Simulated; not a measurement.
# Yb in Im-3m, not its usual structure: parallel and opposed starts

A self-consistent run ends on one state, which hangs on the start. Several orders of Yb in Im-3m, not its usual structure are therefore started and their energies compared.

Method: PBE with U = 4.8 eV on Yb f; plane-wave spin-polarised DFT, collinear, default PAW files, self-consistent single point.

This is not the structure that Yb takes at ambient pressure and room temperature (fcc); it is a model or a phase of other conditions.

**1. Starting point**

The structure is cubic, space group Im-3m (No. 229). The conventional cell has a = 4.303 Å, b = 4.303 Å, c = 4.303 Å, α = 90.00°, β = 90.00°, γ = 90.00°. Yb has 8 Yb at 3.73 Å nearest.

**2. Start 1: ferro +**

The density is converged from the given moments; the state reached depends on that start.

All moments start parallel, the simplest order.

input.yaml

```yaml
crystal:
  lattice:
    - [-2.151483, 2.151483, 2.151483]
    - [2.151483, -2.151483, 2.151483]
    - [2.151483, 2.151483, -2.151483]
  atoms:
    - { symbol: Yb, position: [0.0, 0.0, 0.0], spin: 1.0 }
magnetization:
  spin_polarized: true
kpoints:
  mp_grid: { grid: [14, 14, 14] }
hamiltonian:
  xc: pbe
  hubbard: { sites: [{ species: Yb, l: f, u_eff: 4.8 }] }
scf:
  occupations: { method: fermi_dirac, width: 0.1 }
  lower_state_search: "off"
checkpoint:
  write: ground.run
  compress: false
  write_wavefunctions: false
  write_every: 100000
```

Started as:

```console
dft run input.yaml --threads 2 --pin off --max-ram 5120MiB --backend cpu --events-out ev --progress --plain --runs-dir out
```

Numbers of over 12 decimals in the logs are rounded to 6 here.

The program printed:

```text
Yb: projections on atomic orbitals take those of the free atom [Kr 4d10] 4f14 5s2 5p6 5d0 6s2, of charge +0.00 (hamiltonian.pseudopotentials.projection_atoms); the dataset's partial waves leave at most 1.5e-4 of an orbital's norm unspanned inside its sphere
Engine: dft, aarch64-unknown-linux-gnu
Pseudopotentials: kind: paw
Pseudopotential: Yb, paw, valence charge 24, recommended cutoff 420 eV (normal), Yb.paw
Functional definition: PBE
  parameter kappa = 0.804
  parameter beta = 0.066725
  exchange = pbe_x(kappa = kappa, mu = beta*pi^2/3)
  correlation = pbe_c(beta = beta)
Crystal: 1 atoms, lattice volume = 39.836 Å³
Basis set: ecut = 420 eV, 767 PW (Γ)
Bands: 17, of which v1, the nominal top of the filled ones, is band 12 counted from 1 (11 counted from 0)
Symmetry: 48 space group operations
Space group: Im-3m (ITA 229), of the structure as read, at distance tolerance 3.4e-5 Å
Magnetic group: BNS 229.140 (UNI 1642), of the structure as read, at distance tolerance 3.4e-5 Å
k-points: 104 of 2744
Non-local potential: Yb, projectors of the file, l = 0: 3, l = 1: 2, l = 2: 2, l = 3: 3
PAW form: soft (Blöchl's): semilocal exchange-correlation on the pseudo side does not see the compensation charge
PAW one-centre angular grid: Yb, 590 points (default); XC on 64 Gauss nodes
Initial density: superposition of atomic densities (chi_scale 0.1, normalization cell)
Starting moments: Σ|m| = 1 μB on 1 of 1 site
Initial wavefunctions: pseudopotential atomic-orbital guess
Functional: x = pbe(κ = 0.804, μ = 0.219515), c = pbe(β = 0.066725)
SCF iter   1: F=—  HF=-13794.735878 eV  |F-HF|=—  |Δ(HF+E_count)|=         —  Δρ=7.75e-2 (↑3.12e-2 ↓7.75e-2)  dr2=7.60e-1  dr2_m=1.05e0  M=0.067 μB ∫|m|=0.068 μB  β_m=0.30  ethr=3.10e-3  ⟨swp⟩=5.1  Hψ=16367  notcnv=0
preconditioner: auto → Kerker (q_TF=auto, 2.507 Å⁻¹)  [metal: Δε(μ)=0.022 eV  Ē_g=12.042 eV  σ=0.100 eV  W_gap=0.05  n_scr=12 (ndim 8)  ℏωp=27.6 eV  f_vac=0.000  D(μ)=0.82/eV (n_scr^D=0)]
spin=Collinear: Kerker preconditioning applied to the charge; magnetization (m = ρ↑ − ρ↓) channel mixes plain (no charge-response kernel on spin).
SCF iter   2: F=—  HF=-13794.703841 eV  |F-HF|=—  |Δ(HF+E_count)|=   3.20e-2  Δρ=4.41e-2 (↑3.05e-2 ↓4.41e-2)  dr2=8.48e-2  dr2_m=5.04e-1  M=0.054 μB ∫|m|=0.056 μB  β_m=0.30  ethr=3.10e-3  ⟨swp⟩=2.9  Hψ=8349  notcnv=0  defer=3
SCF iter   3: F=—  HF=-13794.759893 eV  |F-HF|=—  |Δ(HF+E_count)|=   5.61e-2  Δρ=3.47e-2 (↑1.92e-2 ↓3.47e-2)  dr2=1.04e-1  dr2_m=2.64e-1  M=0.041 μB ∫|m|=0.042 μB  β_m=0.30  ethr=3.53e-4  ⟨swp⟩=2.0  Hψ=7579  notcnv=0  defer=3
SCF iter   4: F=—  HF=-13794.758600 eV  |F-HF|=—  |Δ(HF+E_count)|=   1.29e-3  Δρ=1.93e-2 (↑1.90e-2 ↓1.93e-2)  dr2=4.70e-3  dr2_m=1.33e-1  M=0.032 μB ∫|m|=0.033 μB  β_m=0.30  ethr=3.53e-4  ⟨swp⟩=2.4  Hψ=6756  notcnv=0  defer=3
SCF iter   5: F=—  HF=-13794.780606 eV  |F-HF|=—  |Δ(HF+E_count)|=   2.20e-2  Δρ=1.71e-2 (↑1.71e-2 ↓1.02e-2)  dr2=1.37e-2  dr2_m=6.72e-2  M=0.025 μB ∫|m|=0.026 μB  β_m=0.30  ethr=1.96e-5  ⟨swp⟩=2.2  Hψ=8050  notcnv=0  defer=4
SCF iter   6: F=—  HF=-13794.792293 eV  |F-HF|=—  |Δ(HF+E_count)|=   1.17e-2  Δρ=1.12e-2 (↑1.12e-2 ↓8.26e-3)  dr2=2.98e-3  dr2_m=3.45e-2  M=0.020 μB ∫|m|=0.021 μB  β_m=0.30  ethr=1.96e-5  ⟨swp⟩=2.0  Hψ=5981  notcnv=0  defer=4
SCF iter   7: F=—  HF=-13794.795976 eV  |F-HF|=—  |Δ(HF+E_count)|=   3.68e-3  Δρ=7.96e-3 (↑7.96e-3 ↓5.99e-3)  dr2=1.39e-3  dr2_m=1.77e-2  M=0.016 μB ∫|m|=0.016 μB  β_m=0.30  ethr=1.24e-5  ⟨swp⟩=1.0  Hψ=3528  notcnv=0  defer=4
SCF iter   8: F=—  HF=-13794.798008 eV  |F-HF|=—  |Δ(HF+E_count)|=   2.03e-3  Δρ=5.67e-3 (↑4.42e-3 ↓5.67e-3)  dr2=5.07e-4  dr2_m=9.27e-3  M=0.012 μB ∫|m|=0.013 μB  β_m=0.30  ethr=5.78e-6  ⟨swp⟩=2.0  Hψ=6038  notcnv=0  defer=4
Mixer restart at iter 8: flushing history
spin-set hold released at iteration 8 (site moments contracting): the magnetisation degrees of freedom join the quasi-Newton model from the next iteration; the mixer history was flushed
SCF iter   9: F=—  HF=-13794.799063 eV  |F-HF|=—  |Δ(HF+E_count)|=   1.06e-3  Δρ=3.87e-3 (↑3.34e-3 ↓3.87e-3)  dr2=9.44e-5  dr2_m=4.74e-3  M=0.010 μB ∫|m|=0.010 μB  β_m=0.65  ethr=2.11e-6  ⟨swp⟩=2.0  Hψ=5751  notcnv=0  defer=4
[...]
SCF iter  11: F=—  HF=-13794.800153 eV  |F-HF|=—  |Δ(HF+E_count)|=   1.50e-3  Δρ=6.47e-5 (↑6.47e-5 ↓4.96e-5)  dr2=2.93e-6  dr2_m=7.17e-7  M=0.003 μB ∫|m|=0.003 μB  β_m=0.72  ethr=3.93e-7  ⟨swp⟩=3.0  Hψ=8559  notcnv=0  defer=4
SCF iter  12: F=—  HF=-13794.800163 eV  |F-HF|=—  |Δ(HF+E_count)|=   9.77e-6  Δρ=4.84e-5 (↑4.84e-5 ↓4.83e-5)  dr2=1.24e-6  dr2_m=2.58e-7  M=0.002 μB ∫|m|=0.002 μB  β_m=0.86  ethr=1.22e-8  ⟨swp⟩=2.5  Hψ=7089  notcnv=0  defer=4
SCF iter  13: F=—  HF=-13794.800166 eV  |F-HF|=—  |Δ(HF+E_count)|=   3.34e-6  Δρ=1.14e-5 (↑1.07e-5 ↓1.14e-5)  dr2=1.55e-7  dr2_m=1.57e-8  M=0.000 μB ∫|m|=0.000 μB  β_m=0.83  ethr=5.18e-9  ⟨swp⟩=2.0  Hψ=6176  notcnv=0  defer=4
iter 14 did not close the SCF: its close was put off for a magnetic moment that had not settled (scf_convergence_deferred on its scf_iter line)
SCF iter  14: F=-13794.800167 eV  HF=-13794.800167 eV  |F-HF|=6.87e-8  |Δ(HF+E_count)|=   3.21e-7  Δρ=6.50e-6 (↑6.50e-6 ↓5.69e-6)  dr2=2.13e-9  dr2_m=1.21e-8  M=0.000 μB ∫|m|=0.000 μB  β_m=0.91  ethr=4.17e-10  ⟨swp⟩=3.2  Hψ=9476  notcnv=0
iter 15 did not close the SCF: its close was put off for a magnetic moment that had not settled (scf_convergence_deferred on its scf_iter line)
SCF iter  15: F=-13794.800167 eV  HF=-13794.800167 eV  |F-HF|=5.60e-9  |Δ(HF+E_count)|=   1.33e-7  Δρ=1.90e-6 (↑1.76e-6 ↓1.90e-6)  dr2=2.89e-10  dr2_m=1.14e-9  M=0.000 μB ∫|m|=0.000 μB  β_m=0.96  ethr=8.87e-12  ⟨swp⟩=1.9  Hψ=13347  notcnv=0
iter 16 did not close the SCF: its close was put off for a magnetic moment that had not settled (scf_convergence_deferred on its scf_iter line)
SCF iter  16: F=-13794.800167 eV  HF=-13794.800167 eV  |F-HF|=1.04e-10  |Δ(HF+E_count)|=   1.14e-8  Δρ=2.71e-7 (↑2.69e-7 ↓2.71e-7)  dr2=2.84e-12  dr2_m=2.55e-11  M=0.000 μB ∫|m|=0.000 μB  β_m=0.97  ethr=1.20e-12  ⟨swp⟩=1.9  Hψ=13252  notcnv=0
SCF iter  17: F=-13794.800167 eV  HF=-13794.800167 eV  |F-HF|=3.64e-12  |Δ(HF+E_count)|=  2.35e-10  Δρ=3.94e-8 (↑3.94e-8 ↓3.75e-8)  dr2=1.17e-12  dr2_m=2.84e-13  M=0.000 μB ∫|m|=0.000 μB  ethr=1.00e-12  ⟨swp⟩=1.6  Hψ=10081  notcnv=0
WARN: the starting moments were not kept: the SCF closed with an absolute magnetisation of 1.9e-6 μB, where they sum to 1 μB in size (1 site). That is at most 0.1 of that sum. Measured as dr2_m measures the in/out step, that magnetisation stands 3.0e-13 eV from none, at or under the dr2_threshold of 1.0e-7 eV: it is no larger than a step whose dr2_m would equal this threshold. The system may hold no moment; this SCF  [...]
SCF 1 converged in 17 iterations: F = -13794.800167 eV  dr2 = 1.17e-12
  greatest PAW one-centre occupation: 0.997 electrons in one spin orbital (limit 2), on the Yb atom at site 0 (counted from 0), in its partial waves of l = 0
SCF converged after 17 iterations
Magnetization: 0.0000 μB (12.0000 up, 12.0000 down)
Absolute magnetization: 0.0000 μB (∫|ρ↑−ρ↓|, with the PAW one-centre terms)
Spin contamination: 0.0000 ħ² per cell (⟨S²⟩ above its minimum at these occupations)
Per-site moments (μB) at R_I (Å): [(5.762749112724647e-7, 1.537172)]
Free energy (F): -13794.800167 eV
Harris-Foulkes:  -13794.800167 eV  (|F-HF|=3.64e-12)
Internal energy: -13794.772368 eV  (E = F + TS)
E sigma→0 (E₀):  -13794.786267 eV
Entropy (-TS):   -0.027799 eV (-27.799 meV/atom)
Fermi energy:    9.390374 eV
--- Per-component energies (eV) ---
  E_band       = -45.715281
  E_kinetic    = 349.576211
  E_local      = -6527.454252  (includes V_loc(G=0)·N_el)
  E_nonlocal   = 564.493346
  E_hartree    = 2848.838356
  E_xc         = -160.573355
  E_vxc        = -199.747258  (∫ρ·V_xc dr)
  E_hubbard    = 0.100588  (on-site DFT+U / exact-exchange correction)
  E_vhub       = -33.297888  (the Hubbard potential's part of the band-sum identity)
  E_paw        = -7362.345261  (= ΣΔE_a)
  E_vpaw       = 103.037783  (= ΣTr[D̂ρ^β])
  E_aug_tail   = 0.000003  (compensation charges beyond the density's cutoff)
  E_ewald      = -3507.408004
  E_smearing   = -0.027799  (= −TS)
  E_closure    = 0.000000  (closes the sum)
  Σ components = -13794.800167   (vs F -13794.800167, Δ=0.00e0)
Occupation matrices written to <dir>
```

Wall time 7.2 s (2 threads of Arm Neoverse V2, shared host); peak memory 0.39 GiB; 14 s of CPU time.

The column dr2 measures how far the density is from self-consistency, as an energy; F and HF (Harris–Foulkes) agree once it is small.

The site moment vanishes on all atoms.

The run ends non-magnetic by the rule used here (no moment over 0.15 μB; the largest is 0.000).

**3. Run 2 (antiferro q=(0,0,1/2) +−)**

Wavevectors q are in fractions of the reciprocal vectors of the first cell as typed.

Now an order with opposed moments, at the same cutoff and smearing.

This order needs a doubled cell of 2 atoms.

input.yaml, the sections that differ from step 2:

```yaml
crystal:
  lattice:
    - [-2.151483, 2.151483, 2.151483]
    - [2.151483, -2.151483, 2.151483]
    - [4.302966, 4.302966, -4.302966]
  atoms:
    - { symbol: Yb, position: [0.0, 0.0, 0.0], spin: 1.0 }
    - { symbol: Yb, position: [0.0, 0.0, 0.5], spin: -1.0 }
kpoints:
  mp_grid: { grid: [14, 14, 7] }
# magnetization, hamiltonian, scf, checkpoint: as in step 2
```

The program printed:

```text
[...]
Crystal: 2 atoms, lattice volume = 79.672 Å³
Basis set: ecut = 420 eV, 1565 PW (Γ)
Bands: 30, of which v1, the nominal top of the filled ones, is band 24 counted from 1 (23 counted from 0)
Symmetry: 8 space group operations
[...]
k-points: 228 of 1372
[...]
Starting moments: Σ|m| = 2 μB on 2 of 2 sites
Starting magnetic order: antiferromagnet; a translation exchanges its spin sublattices: spin-degenerate at every k-point
[...]
SCF iter   1: F=—  HF=-27589.474655 eV  |F-HF|=—  |Δ(HF+E_count)|=         —  Δρ=5.90e-2 (↑5.90e-2 ↓5.90e-2)  dr2=1.52e0  dr2_m=2.10e0  M=0.000 μB ∫|m|=0.100 μB  β_m=0.30  ethr=3.10e-3  ⟨swp⟩=5.3  Hψ=24868  notcnv=0
[...]
SCF iter  17: F=-27589.600334 eV  HF=-27589.600334 eV  |F-HF|=1.09e-11  |Δ(HF+E_count)|=  6.62e-10  Δρ=5.54e-8 (↑5.54e-8 ↓5.54e-8)  dr2=1.83e-12  dr2_m=1.87e-12  M=0.000 μB ∫|m|=0.000 μB  ethr=1.00e-12  ⟨swp⟩=2.0  Hψ=19749  notcnv=0
[...]
SCF 1 converged in 17 iterations: F = -27589.600334 eV  dr2 = 1.83e-12
[...]
SCF converged after 17 iterations
Magnetization: 0.0000 μB (24.0000 up, 24.0000 down)
Absolute magnetization: 0.0000 μB (∫|ρ↑−ρ↓|, with the PAW one-centre terms)
[...]
Per-site moments (μB) at R_I (Å): [(4.4374428467899337e-7, 1.537172), (-4.4374428467899337e-7, 1.537172)]
Free energy (F): -27589.600334 eV
[...]
Internal energy: -27589.544735 eV  (E = F + TS)
E sigma→0 (E₀):  -27589.572535 eV
Entropy (-TS):   -0.055599 eV (-27.799 meV/atom)
Fermi energy:    9.390374 eV
[...]
Occupation matrices written to <dir>
```

It took 28 s on 2 threads; peak memory 1 GiB; 56 s of CPU time.

The site moment vanishes on all atoms.

The run ends non-magnetic by the rule used here (no moment over 0.15 μB; the largest is 0.000).

**4. Start 3: antiferro q=(1/2,1/2,1/2) +−**

The density is converged from the given moments; the state reached depends on that start.

This order needs a doubled cell of 2 atoms.

This run holds the same structure in another cell (a 3.726 → 7.453 Å, b 3.726 → 4.303 Å, c 7.453 → 4.303 Å, α 109.5 → 90.0°, β 109.5 → 54.7°, γ 109.5 → 54.7°).

input.yaml, the sections that differ from step 3:

```yaml
crystal:
  lattice:
    - [-4.302966, 4.302966, 4.302966]
    - [0.0, 0.0, 4.302966]
    - [0.0, 4.302966, 0.0]
  atoms:
    - { symbol: Yb, position: [0.0, 0.0, 0.0], spin: 1.0 }
    - { symbol: Yb, position: [0.5, 0.0, 0.0], spin: -1.0 }
kpoints:
  mp_grid: { grid: [7, 14, 14] }
# magnetization, hamiltonian, scf, checkpoint: as in step 3
```

The program printed:

```text
[...]
Crystal: 2 atoms, lattice volume = 79.672 Å³
Basis set: ecut = 420 eV, 1551 PW (Γ)
Bands: 30, of which v1, the nominal top of the filled ones, is band 24 counted from 1 (23 counted from 0)
Symmetry: 48 space group operations
[...]
k-points: 60 of 1372
[...]
Starting moments: Σ|m| = 2 μB on 2 of 2 sites
[...]
Absolute magnetization: 0.0000 μB (∫|ρ↑−ρ↓|, with the PAW one-centre terms)
[...]
Per-site moments (μB) at R_I (Å): [(1.8783142100085397e-6, 1.537172), (-1.8783142100085397e-6, 1.537172)]
Free energy (F): -27589.600335 eV
[...]
Internal energy: -27589.544736 eV  (E = F + TS)
E sigma→0 (E₀):  -27589.572536 eV
Entropy (-TS):   -0.055599 eV (-27.799 meV/atom)
Fermi energy:    9.390369 eV
[...]
Occupation matrices written to <dir>
[key lines of the parts left out:]
SCF converged after 15 iterations
Magnetization: 0.0000 μB (24.0000 up, 24.0000 down)
```

The job ended after 7.6 s (2 threads; peak memory 0.52 GiB; 15 s of CPU time).

The site moment vanishes on all atoms.

The run ends non-magnetic by the rule used here (no moment over 0.15 μB; the largest is 0.000).

**5. Summary of results**

```
lowest state found        : non-magnetic
starts that kept a moment : 0 of 3
```

**Reading.** None of the 3 starts keeps a moment, so these runs find no magnetism at this level; orders in larger cells may still exist. The runs' energies spread over under 0.001 meV an atom.

What this leaves open: Only free energies at a smearing of 0.1 eV are compared; with states at the Fermi level the differences shift at zero width. Only 1 distinct end states were reached, which is no proof of the ground state: further patterns and wavevectors are not in the ranking. The cell is a computed entry of a database, at its computed volume; whether it is the phase that this substance takes at low temperature was not checked, so the results belong to this structure alone. The program's own search for lower states was off in the run that this rests on. Compounds of Ce, Sm and Yb can be of mixed valence; a U then imposes a local moment that the real crystal need not have.

[Logs and program files are shortened in this print: banners, set-up blocks, solver, clock and traceback lines can be left out without a mark of their own.]

[Logs are printed without paths, hosts, clocks, repeated set-up lines and the standing remarks that a program may print on its own settings, such as how far it seeks lower states.]

[Hosts, paths, dates, database ids (printed as entryN), source tags and the programs' standing remarks are cut or masked in the printed files.]

[Where a cell is said to come from a database of computed structures, the database is the Materials Project.]
